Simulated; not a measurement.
# The vacancy V_F in KAsF6 (R-3) at charge +1

Wanted: the geometry of V_F at charge +1 in KAsF6 (R-3), and the states that it brings. We take a cell of 64 host atoms with 1 F taken out.

Method: plane-wave PAW DFT, PBEsol; relaxation and single points of a defect supercell at fixed charge in a uniform background.

## (1) The structure

The cell holds 63 atoms: 8 K, 8 As and 47 F. Cell: a = 9.871 Å, b = 9.871 Å, c = 9.871 Å, α = 98.2°, β = 98.2°, γ = 98.2°. It derives from KAsF6 (space group R-3). Nearest the centre at fractional (0.388, 0.361, 0.538): As57 at 1.75 Å, F36 at 2.46 Å, F22 at 2.46 Å, F42 at 2.50 Å, F31 at 2.50 Å, K9 at 2.91 Å, F15 at 2.93 Å, F11 at 2.93 Å. The cell carries charge +1.

As a file:

```xyz
63
Lattice="7.4595 4.3068 4.8216 -7.4595 4.3068 4.8216 0.0000 -8.6135 4.8216" Properties=species:S:1:pos:R:3 pbc="T T T"
K     0.0000    0.0000    3.6162
As    0.0000    0.0000    0.0000
F    -2.4125    1.6239    3.4377
F    -0.2001   -2.9012    3.4377
F    -2.6126   -1.2774    3.7947
F     0.2001    2.9012    3.7947
F     2.4125   -1.6239    3.7947
F     2.6126    1.2774    3.4377
K     0.0000   -4.3068    6.0271
As    0.0000   -4.3068    2.4108
F    -2.4125   -2.6829    5.8485
F    -0.2001   -7.2080    5.8485
F    -2.6126   -5.5841    6.2056
F     2.4125   -5.9306    6.2056
F     2.6126   -3.0294    5.8485
K    -3.7298    2.1534    6.0271
As   -3.7298    2.1534    2.4108
F    -6.1423    3.7773    5.8485
F    -3.9298   -0.7478    5.8485
F    -6.3423    0.8760    6.2056
F    -3.5297    5.0546    6.2056
F    -1.3173    0.5295    6.2056
F    -1.1172    3.4307    5.8485
K    -3.7298   -2.1534    8.4379
As   -3.7298   -2.1534    4.8216
F    -6.1423   -0.5295    8.2594
F    -3.9298   -5.0546    8.2594
F    -6.3423   -3.4307    8.6164
F    -3.5297    0.7478    8.6164
F    -1.3173   -3.7773    8.6164
F    -1.1172   -0.8760    8.2594
K     3.7298    2.1534    6.0271
As    3.7298    2.1534    2.4108
F     1.3173    3.7773    5.8485
F     3.5297   -0.7478    5.8485
F     1.1172    0.8760    6.2056
F     3.9298    5.0546    6.2056
F     6.1423    0.5295    6.2056
F     6.3423    3.4307    5.8485
K     3.7298   -2.1534    8.4379
As    3.7298   -2.1534    4.8216
F     1.3173   -0.5295    8.2594
F     3.5297   -5.0546    8.2594
F     1.1172   -3.4307    8.6164
F     3.9298    0.7478    8.6164
F     6.1423   -3.7773    8.6164
F     6.3423   -0.8760    8.2594
K     0.0000    4.3068    8.4379
As    0.0000    4.3068    4.8216
F    -2.4125    5.9306    8.2594
F    -0.2001    1.4055    8.2594
F    -2.6126    3.0294    8.6164
F     0.2001    7.2080    8.6164
F     2.4125    2.6829    8.6164
F     2.6126    5.5841    8.2594
K     0.0000    0.0000   10.8487
As    0.0000    0.0000    7.2325
F    -2.4125    1.6239   10.6702
F    -0.2001   -2.9012   10.6702
F    -2.6126   -1.2774   11.0272
F     0.2001    2.9012   11.0272
F     2.4125   -1.6239   11.0272
F     2.6126    1.2774   10.6702
```

The host's dielectric constants go in as inputs: (1.98, 1.98, 2.03) for the electrons alone, (8.00, 8.00, 5.61) with the ions, from a response run on this crystal (DFPT, PBEsol) at that run's own cell.

The cell's shortest repeat is 9.9 Å.

## (2) Relaxation, PBEsol

Each atom starts 0.05 Å or so off its site in a random direction. Forces are taken at one point at (¼, ¼, ¼). The cell holds 1 electron fewer than the neutral one, with a uniform background that keeps it neutral on the whole.

qp1.relax/input.yaml reads:

```yaml
crystal:
  lattice:
    - [3.72977323, 2.15338558, 2.41082324]
    - [-3.72977323, 2.15338558, 2.41082324]
    - [0.0, -4.30677116, 2.41082324]
  atoms:
    - { symbol: K, position: [0.5, 0.5, 0.5] }
    - { symbol: As, position: [0.0, 0.0, 0.0] }
    - { symbol: F, position: [0.27758829, 0.92441315, 0.22395147] }
    - { symbol: F, position: [0.22395147, 0.27758829, 0.92441315] }
    - { symbol: F, position: [0.07558685, 0.77604853, 0.72241171] }
    - { symbol: F, position: [0.77604853, 0.72241171, 0.07558685] }
    - { symbol: F, position: [0.72241171, 0.07558685, 0.77604853] }
    - { symbol: F, position: [0.92441315, 0.22395147, 0.27758829] }
  supercell: [2, 2, 2]
  defects: [{ vacancy: 13 }]
total_charge: 1
basis:
  ecutwfc: 420
  xc_grid: 2
hamiltonian:
  xc: pbesol
kpoints:
  mp_grid: { grid: [1, 1, 1], shift: [0.25, 0.25, 0.25] }
scf:
  occupations: { method: fixed }
  max_iter: 60
output:
  forces: true
  charged_corrections: { epsilon: [1.98, 1.98, 2.03], static_epsilon: [8.0, 8.0, 5.61] }
relax:
  f_tol: 0.02
  max_steps: 80
  random_displacement: { amplitude: 0.05, seed: 299 }
checkpoint:
  write: "../qp1.relax.run"
  compress: false
  write_wavefunctions: true
  write_every: 100000
```

Launch:

```bash
dft run input.yaml --threads 4 --pin off --max-ram 7536MiB --backend cpu --events-out ev --progress --plain --runs-dir out
```

Numbers of over 12 decimals in the logs are rounded to 6 here.

Log:

```text
[... repeated set-up lines and file paths are left out, and long positions are rounded to six places ...]
Engine: dft, aarch64-unknown-linux-gnu
Pseudopotentials: kind: paw
Pseudopotential: K, paw, valence charge 9, recommended cutoff 420 eV (normal), K.paw
Pseudopotential: As, paw, valence charge 15, recommended cutoff 420 eV (normal), As.paw
Pseudopotential: F, paw, valence charge 7, recommended cutoff 420 eV (normal), F.paw
Functional definition: PBEsol
  exchange = pbesol_x
  correlation = pbesol_c
Crystal: 63 atoms, lattice volume = 929.417 Å³
Basis set: ecut = 420 eV, 18215 PW (Γ), exchange–correlation on 144×144×144 points (8 copies of the dense FFT grid, shifted against one another)
Bands: 323, of which v1, the nominal top of the filled ones, is band 260 counted from 1 (259 counted from 0)
Symmetry: 1 space group operations
k-points: 1
Non-local potential: K, projectors of the file, l = 0: 3, l = 1: 2, l = 2: 2
Non-local potential: As, projectors of the file, l = 0: 2, l = 1: 2, l = 2: 3, l = 3: 1
Non-local potential: F, projectors of the file, l = 0: 2, l = 1: 2, l = 2: 1
PAW form: soft (Blöchl's): semilocal exchange-correlation on the pseudo side does not see the compensation charge
PAW frozen core: K, regenerated for the run's functional, and the local potential with it (the file was generated under x = pbe(κ = 0.804, μ = 0.219515), c = pbe(β = 0.066725))
PAW frozen core: As, regenerated for the run's functional, and the local potential with it (the file was generated under x = pbe(κ = 0.804, μ = 0.219515), c = pbe(β = 0.066725))
PAW frozen core: F, regenerated for the run's functional, and the local potential with it (the file was generated under x = pbe(κ = 0.804, μ = 0.219515), c = pbe(β = 0.066725))
PAW one-centre angular grid: K, 110 points (default); XC on 64 Gauss nodes
PAW one-centre angular grid: As, 590 points (default); XC on 64 Gauss nodes
PAW one-centre angular grid: F, 110 points (default); XC on 64 Gauss nodes
Initial density: superposition of atomic densities (neutral atoms scaled as one to the charged cell's electrons: chi_scale 0, normalization atom), corrected by the library's trained network
Initial wavefunctions: pseudopotential atomic-orbital guess
Functional: x = pbesol(κ = 0.804, μ = 0.123457), c = pbesol(β = 0.046)
SCF iter   1: F=—  HF=-88277.306455 eV  |F-HF|=—  |Δ(HF+E_count)|=         —  Δρ=1.15e-2  dr2=1.69e0  ethr=1.77e-3  ⟨swp⟩=4.0  Hψ=1192  notcnv=0  defer=57
preconditioner: auto → Resta (q_TF=auto, 2.477 Å⁻¹)  ε∞=2.9  [insulator: Δε(μ)=2.615 eV  Ē_g=18.522 eV  n_scr=230 (ndim 8)  ℏωp=25.5 eV  f_vac=0.214  ε∞_Penn≈2.9]
SCF iter   2: F=—  HF=-88276.771683 eV  |F-HF|=—  |Δ(HF+E_count)|=   5.35e-1  Δρ=4.33e-3  dr2=4.31e-1  ethr=3.25e-4  ⟨swp⟩=3.0  Hψ=562  notcnv=0  defer=61
SCF iter   3: F=—  HF=-88276.602249 eV  |F-HF|=—  |Δ(HF+E_count)|=   1.69e-1  Δρ=2.50e-3  dr2=1.16e-1  ethr=8.29e-5  ⟨swp⟩=3.0  Hψ=610  notcnv=0  defer=61
SCF iter   4: F=—  HF=-88276.553531 eV  |F-HF|=—  |Δ(HF+E_count)|=   4.87e-2  Δρ=1.17e-3  dr2=1.61e-2  ethr=2.24e-5  ⟨swp⟩=3.0  Hψ=532  notcnv=0  defer=61
SCF iter   5: F=—  HF=-88276.550770 eV  |F-HF|=—  |Δ(HF+E_count)|=   2.76e-3  Δρ=9.23e-4  dr2=5.80e-3  ethr=3.10e-6  ⟨swp⟩=3.0  Hψ=610  notcnv=0  defer=61
SCF iter   6: F=—  HF=-88276.550425 eV  |F-HF|=—  |Δ(HF+E_count)|=   3.45e-4  Δρ=2.52e-4  dr2=4.24e-4  ethr=1.12e-6  ⟨swp⟩=2.0  Hψ=531  notcnv=0  defer=61
SCF iter   7: F=—  HF=-88276.550558 eV  |F-HF|=—  |Δ(HF+E_count)|=   1.32e-4  Δρ=1.35e-4  dr2=1.23e-4  ethr=8.16e-8  ⟨swp⟩=2.0  Hψ=530  notcnv=0  defer=61
SCF iter   8: F=—  HF=-88276.550594 eV  |F-HF|=—  |Δ(HF+E_count)|=   3.62e-5  Δρ=5.59e-5  dr2=2.03e-5  ethr=2.37e-8  ⟨swp⟩=2.0  Hψ=482  notcnv=0  defer=61
SCF iter   9: F=-88276.550605 eV  HF=-88276.550601 eV  |F-HF|=3.37e-6  |Δ(HF+E_count)|=   7.29e-6  Δρ=1.78e-5  dr2=2.20e-6  ethr=1.92e-9  ⟨swp⟩=4.0  Hψ=879  notcnv=0
SCF 1 converged in 9 iterations: F = -88276.550605 eV  dr2 = 2.20e-6
  greatest PAW one-centre occupation: 1.000 electrons in one spin orbital (limit 2), on the As atom at site 32 (counted from 0), in its partial waves of l = 2
relax step   1: F+E_penalty+E_count = -88276.55060478 eV  Δ(F+E_penalty+E_count) = +0.000e0 eV  max|allowed force component| = 5.016e0 eV/Å  Δτ_max = 0.0000 Å  (9 SCF iters, dr2 threshold 1.00e-5 eV, accepted)
[... the SCF cycles and remarks between the steps are left out from here to the last step ...]
relax step   2: F+E_penalty+E_count = -88278.17988485 eV  Δ(F+E_penalty+E_count) = -1.629e0 eV  max|allowed force component| = 2.471e0 eV/Å  Δτ_max = 0.1982 Å  (7 SCF iters, dr2 threshold 1.00e-4 eV, accepted)
relax step   3: F+E_penalty+E_count = -88278.83594567 eV  Δ(F+E_penalty+E_count) = -6.561e-1 eV  max|allowed force component| = 3.810e-1 eV/Å  Δτ_max = 0.1291 Å  (7 SCF iters, dr2 threshold 1.00e-4 eV, accepted)
relax step   4: F+E_penalty+E_count = -88278.87555074 eV  Δ(F+E_penalty+E_count) = -3.961e-2 eV  max|allowed force component| = 1.529e-1 eV/Å  Δτ_max = 0.2000 Å  (7 SCF iters, dr2 threshold 9.07e-6 eV, accepted)
relax step   5: F+E_penalty+E_count = -88278.88385647 eV  Δ(F+E_penalty+E_count) = -8.306e-3 eV  max|allowed force component| = 2.470e-1 eV/Å  Δτ_max = 0.1395 Å  (8 SCF iters, dr2 threshold 1.46e-6 eV, accepted)
relax step   6: F+E_penalty+E_count = -88278.88735466 eV  Δ(F+E_penalty+E_count) = -3.498e-3 eV  max|allowed force component| = 4.064e-2 eV/Å  Δτ_max = 0.0807 Å  (7 SCF iters, dr2 threshold 9.83e-6 eV, accepted)
relax step   7: F+E_penalty+E_count = -88278.90107374 eV  Δ(F+E_penalty+E_count) = -1.372e-2 eV  max|allowed force component| = 1.162e-1 eV/Å  Δτ_max = 0.1950 Å  (9 SCF iters, accepted)
relax step   8: F+E_penalty+E_count = -88278.90047524 eV  Δ(F+E_penalty+E_count) = +5.985e-4 eV  max|allowed force component| = 4.348e-1 eV/Å  Δτ_max = 0.1956 Å  (8 SCF iters, dr2 threshold 8.45e-7 eV, rejected (line search))
relax step   9: F+E_penalty+E_count = -88278.91823449 eV  Δ(F+E_penalty+E_count) = -1.716e-2 eV  max|allowed force component| = 7.794e-2 eV/Å  Δτ_max = 0.0978 Å  (9 SCF iters, accepted)
relax step  10: F+E_penalty+E_count = -88278.93465033 eV  Δ(F+E_penalty+E_count) = -1.642e-2 eV  max|allowed force component| = 1.214e-1 eV/Å  Δτ_max = 0.0976 Å  (7 SCF iters, dr2 threshold 2.73e-6 eV, accepted)
relax step  11: F+E_penalty+E_count = -88278.94480416 eV  Δ(F+E_penalty+E_count) = -1.015e-2 eV  max|allowed force component| = 2.412e-1 eV/Å  Δτ_max = 0.1457 Å  (7 SCF iters, dr2 threshold 6.63e-6 eV, accepted)
relax step  12: F+E_penalty+E_count = -88278.95541775 eV  Δ(F+E_penalty+E_count) = -1.061e-2 eV  max|allowed force component| = 2.078e-2 eV/Å  Δτ_max = 0.1247 Å  (5 SCF iters, dr2 threshold 5.82e-5 eV, accepted)
relax step  13: F+E_penalty+E_count = -88278.95542951 eV  Δ(F+E_penalty+E_count) = -1.177e-5 eV  max|allowed force component| = 1.805e-2 eV/Å  Δτ_max = 0.0000 Å  (5 SCF iters, accepted)
relax step  14: F+E_penalty+E_count = -88278.95802246 eV  Δ(F+E_penalty+E_count) = -2.593e-3 eV  max|allowed force component| = 5.706e-2 eV/Å  Δτ_max = 0.1199 Å  (9 SCF iters, accepted)
relax step  15: F+E_penalty+E_count = -88278.95896907 eV  Δ(F+E_penalty+E_count) = -9.466e-4 eV  max|allowed force component| = 6.079e-2 eV/Å  Δτ_max = 0.1076 Å  (7 SCF iters, dr2 threshold 2.45e-6 eV, accepted)
relax step  16: F+E_penalty+E_count = -88278.95969725 eV  Δ(F+E_penalty+E_count) = -7.282e-4 eV  max|allowed force component| = 2.411e-2 eV/Å  Δτ_max = 0.0154 Å  (5 SCF iters, dr2 threshold 3.70e-6 eV, accepted)
relax step  17: F+E_penalty+E_count = -88278.96003290 eV  Δ(F+E_penalty+E_count) = -3.356e-4 eV  max|allowed force component| = 4.547e-3 eV/Å  Δτ_max = 0.0231 Å  (7 SCF iters, accepted)
relax step  18: F+E_penalty+E_count = -88278.96018130 eV  Δ(F+E_penalty+E_count) = -1.484e-4 eV  max|allowed force component| = 7.546e-3 eV/Å  Δτ_max = 0.0380 Å  (7 SCF iters, accepted)
SCF iter   1: F=—  HF=-88278.959922 eV  |F-HF|=—  |Δ(HF+E_count)|=         —  Δρ=1.31e-3  dr2=2.84e-3  ethr=5.98e-6  ⟨swp⟩=5.0  Hψ=818  notcnv=0  defer=61
SCF iter   2: F=—  HF=-88278.959575 eV  |F-HF|=—  |Δ(HF+E_count)|=   3.47e-4  Δρ=6.34e-4  dr2=6.29e-4  ethr=5.46e-7  ⟨swp⟩=2.0  Hψ=608  notcnv=0  defer=55
SCF iter   3: F=—  HF=-88278.959618 eV  |F-HF|=—  |Δ(HF+E_count)|=   4.34e-5  Δρ=7.98e-5  dr2=2.82e-5  ethr=1.21e-7  ⟨swp⟩=2.0  Hψ=529  notcnv=0  defer=55
SCF iter   4: F=—  HF=-88278.960226 eV  |F-HF|=—  |Δ(HF+E_count)|=   6.08e-4  Δρ=3.67e-5  dr2=7.33e-6  ethr=5.42e-9  ⟨swp⟩=3.0  Hψ=481  notcnv=0  defer=55
SCF iter   5: F=—  HF=-88278.960225 eV  |F-HF|=—  |Δ(HF+E_count)|=   3.45e-7  Δρ=1.46e-5  dr2=1.16e-6  ethr=1.41e-9  ⟨swp⟩=2.0  Hψ=416  notcnv=0  defer=55
SCF iter   6: F=—  HF=-88278.960225 eV  |F-HF|=—  |Δ(HF+E_count)|=   1.32e-7  Δρ=4.86e-6  dr2=1.43e-7  ethr=2.23e-10  ⟨swp⟩=2.0  Hψ=487  notcnv=0  defer=55
SCF iter   7: F=-88278.960225 eV  HF=-88278.960225 eV  |F-HF|=3.86e-9  |Δ(HF+E_count)|=   1.68e-8  Δρ=1.17e-6  dr2=1.16e-8  ethr=1.92e-11  ⟨swp⟩=4.0  Hψ=954  notcnv=0
SCF 19 converged in 7 iterations: F = -88278.960225 eV  dr2 = 1.16e-8
relax step  19: F+E_penalty+E_count = -88278.96022535 eV  Δ(F+E_penalty+E_count) = -4.405e-5 eV  max|allowed force component| = 6.828e-3 eV/Å  Δτ_max = 0.0240 Å  (7 SCF iters, accepted)
NSCF: frozen V_eff on 1 k-points
the band table was solved once a step of the walk had ended and its energy, with any forces and stress, was formed, with the checks that follow a solve (1335 applications of the Hamiltonian). They found nothing against the state; [...]
SCF converged after 7 iterations
Free energy (F): -88278.960225 eV
Harris-Foulkes:  -88278.960225 eV  (|F-HF|=3.86e-9)
Internal energy: -88278.960225 eV  (E = F + TS)
E sigma→0 (E₀):  -88278.960225 eV
Fermi energy:    0.503587 eV
--- Per-component energies (eV) ---
  E_band       = -6007.308952
  E_kinetic    = 12528.753768
  E_local      = -59335.578482  (includes V_loc(G=0)·N_el)
  E_nonlocal   = -1704.967969
  E_hartree    = 25386.106327
  E_xc         = -5355.283161
  E_vxc        = -6663.744951  (∫ρ·V_xc dr)
  E_paw        = -29615.573654  (= ΣΔE_a)
  E_vpaw       = -1604.079808  (= ΣTr[D̂ρ^β])
  E_aug_tail   = 0.095349  (compensation charges beyond the density's cutoff)
  E_ewald      = -30193.101717
  E_core_change = 10.589315  (= ΣΔE_core)
  E_smearing   = -0.000000  (= −TS)
  E_closure    = 0.000000  (closes the sum)
  E_deformation_potential = 10.902392  (in the stress; not in F)
  Σ components = -88278.960225   (vs F -88278.960225, Δ=0.00e0)
--- Forces (eV/Å), atoms counted from 1 ---
  atom   1  K     -0.00090610    -0.00093029    -0.00028474
  atom   2  As     0.00252191     0.00270552    -0.00174121
  [... 1 atom left out ...]
  atom   4  F      0.00058493    -0.00034097    -0.00031326
  [... 4 atoms left out ...]
  atom   9  K      0.00001150     0.00010432    -0.00061157
  [... 1 atom left out ...]
  atom  11  F      0.00167910     0.00047665    -0.00008309
  [... 3 atoms left out ...]
  atom  15  F     -0.00069297    -0.00066709     0.00060781
  [... 6 atoms left out ...]
  atom  22  F      0.00064499    -0.00036177    -0.00009241
  [... 8 atoms left out ...]
  atom  31  F      0.00106704     0.00157135    -0.00046579
  [... 4 atoms left out ...]
  atom  36  F     -0.00382540     0.00242925     0.00386388
  [... 5 atoms left out ...]
  atom  42  F     -0.00055814    -0.00054730    -0.00072008
  [... 14 atoms left out ...]
  atom  57  As     0.00202678    -0.00224852    -0.00136365
  [... 6 atoms left out ...]
  max |Σ_I F_I| component: 1.54e-5 eV/Å
--- Charged-cell corrections in eV (Makov–Payne, q = +1.000 e, ε = [8.000, 8.000, 5.610]) ---
  F (periodic)     = -88278.960225  (uncorrected; the corrections below are reported, never added to it)
  E_corr1          = +0.294588  (monopole, q²α_M/2ε̄L, of the cell on which ε is isotropic)
  F Makov-Payne    = -88278.665638  (F + E_corr1; no measured alignment; for a localised charge, not one spread in a band: unchecked)
  no potential alignment in this run, which stands beside a crystal: run the host's input off dft write-host-input, and read the two finished runs by dft place-levels (neither reads a slab, a wire or a sheet, whose cell leaves a vacuum)
--- Band table (eV) ---
  k-point 0: bands = ["-36.2887", "-36.2758", "-36.2679", "-36.1176", [... 315 left out ...] "13.3044", "13.3305", "13.3689", "13.3889"]
--- Relaxed structure (19 steps of the walk, 18 accepted, 0 SCFs on fresh bases) ---
  F+E_penalty+E_count = -88278.96022535 eV   max|allowed force component| = 6.828e-3 eV/Å
  atoms:
    - { symbol: K, position: [0.235847, 0.245966, 0.239006] }
    - { symbol: As, position: [0.005051, 0.003521, 0.001414] }
    [... 1 atom left out ...]
    - { symbol: F, position: [0.117429, 0.140381, 0.463934] }
    [... 4 atoms left out ...]
    - { symbol: K, position: [0.242680, 0.241208, 0.765157] }
    [... 1 atom left out ...]
    - { symbol: F, position: [0.139749, 0.453128, 0.603638] }
    [... 3 atoms left out ...]
    - { symbol: F, position: [0.467176, 0.112948, 0.632377] }
    [... 6 atoms left out ...]
    - { symbol: F, position: [0.354010, 0.539270, 0.384373] }
    [... 8 atoms left out ...]
    - { symbol: F, position: [0.424838, 0.598397, 0.635678] }
    [... 4 atoms left out ...]
    - { symbol: F, position: [0.469172, 0.354972, 0.447226] }
    [... 5 atoms left out ...]
    - { symbol: F, position: [0.638788, 0.511422, 0.617846] }
    [... 14 atoms left out ...]
    - { symbol: As, position: [0.496624, 0.529243, 0.502244] }
    [... 6 atoms left out ...]
```

It took 4.1 min on 4 threads of Arm Neoverse V2, shared host; peak memory 1.9 GiB; 16 min of CPU time.

Step by step:

```csv
step,energy less that of the first step (eV),largest force component (eV/Å)
1,0.0000,5.0155
2,-1.6293,2.4708
3,-2.2853,0.3810
4,-2.3249,0.1529
5,-2.3333,0.2470
6,-2.3368,0.0406
7,-2.3505,0.1162
8,-2.3499,0.4348
9,-2.3676,0.0779
10,-2.3840,0.1214
11,-2.3942,0.2412
12,-2.4048,0.0208
13,-2.4048,0.0180
14,-2.4074,0.0571
15,-2.4084,0.0608
16,-2.4091,0.0241
17,-2.4094,0.0045
18,-2.4096,0.0075
19,-2.4096,0.0068
```

Relaxation step 8 was tried and not accepted.

The atoms that moved most (Å, from the sites as typed, ahead of the random displacement, the mean shift of all atoms taken out):

```
atom      dx      dy      dz  length
 F36  -0.262  -1.179  -0.079   1.211
 F42  -0.363   0.161   0.262   0.476
 F31  -0.174  -0.193  -0.264   0.371
 F51  -0.114   0.222  -0.199   0.318
As57  -0.240   0.091   0.132   0.289
 K56   0.071   0.029   0.255   0.266
 K48   0.023   0.218   0.033   0.222
 K32   0.180   0.089  -0.055   0.208
```

The largest force component ends at 0.0068 eV/Å, within the tolerance of 0.02 eV/Å. The energy fell by 2.41 eV, counted from the randomly displaced start.

The atoms nearest to the centre after the run:

| atom | distance (Å) |
| --- | --- |
| F36 | 1.283 |
| As57 | 1.947 |
| F31 | 2.359 |
| F22 | 2.505 |
| F42 | 2.649 |
| F11 | 2.858 |
| F15 | 2.911 |
| K1 | 3.090 |
| K9 | 3.112 |
| F4 | 3.124 |

[end of part 1 of 2]

[Logs are printed without paths, hosts, clocks, repeated set-up lines and the standing remarks that a program may print on its own settings, such as how far it seeks lower states.]

[Hosts, paths, dates, database ids (printed as entryN), source tags and the programs' standing remarks are cut or masked in the printed files.]

[A defect's name tells the site on which it was built; relaxed atoms can leave that site.]

[For some hosts the program warned that the k-mesh of the response run may be too coarse for force constants and the static dielectric constant; such warnings are not shown here.]
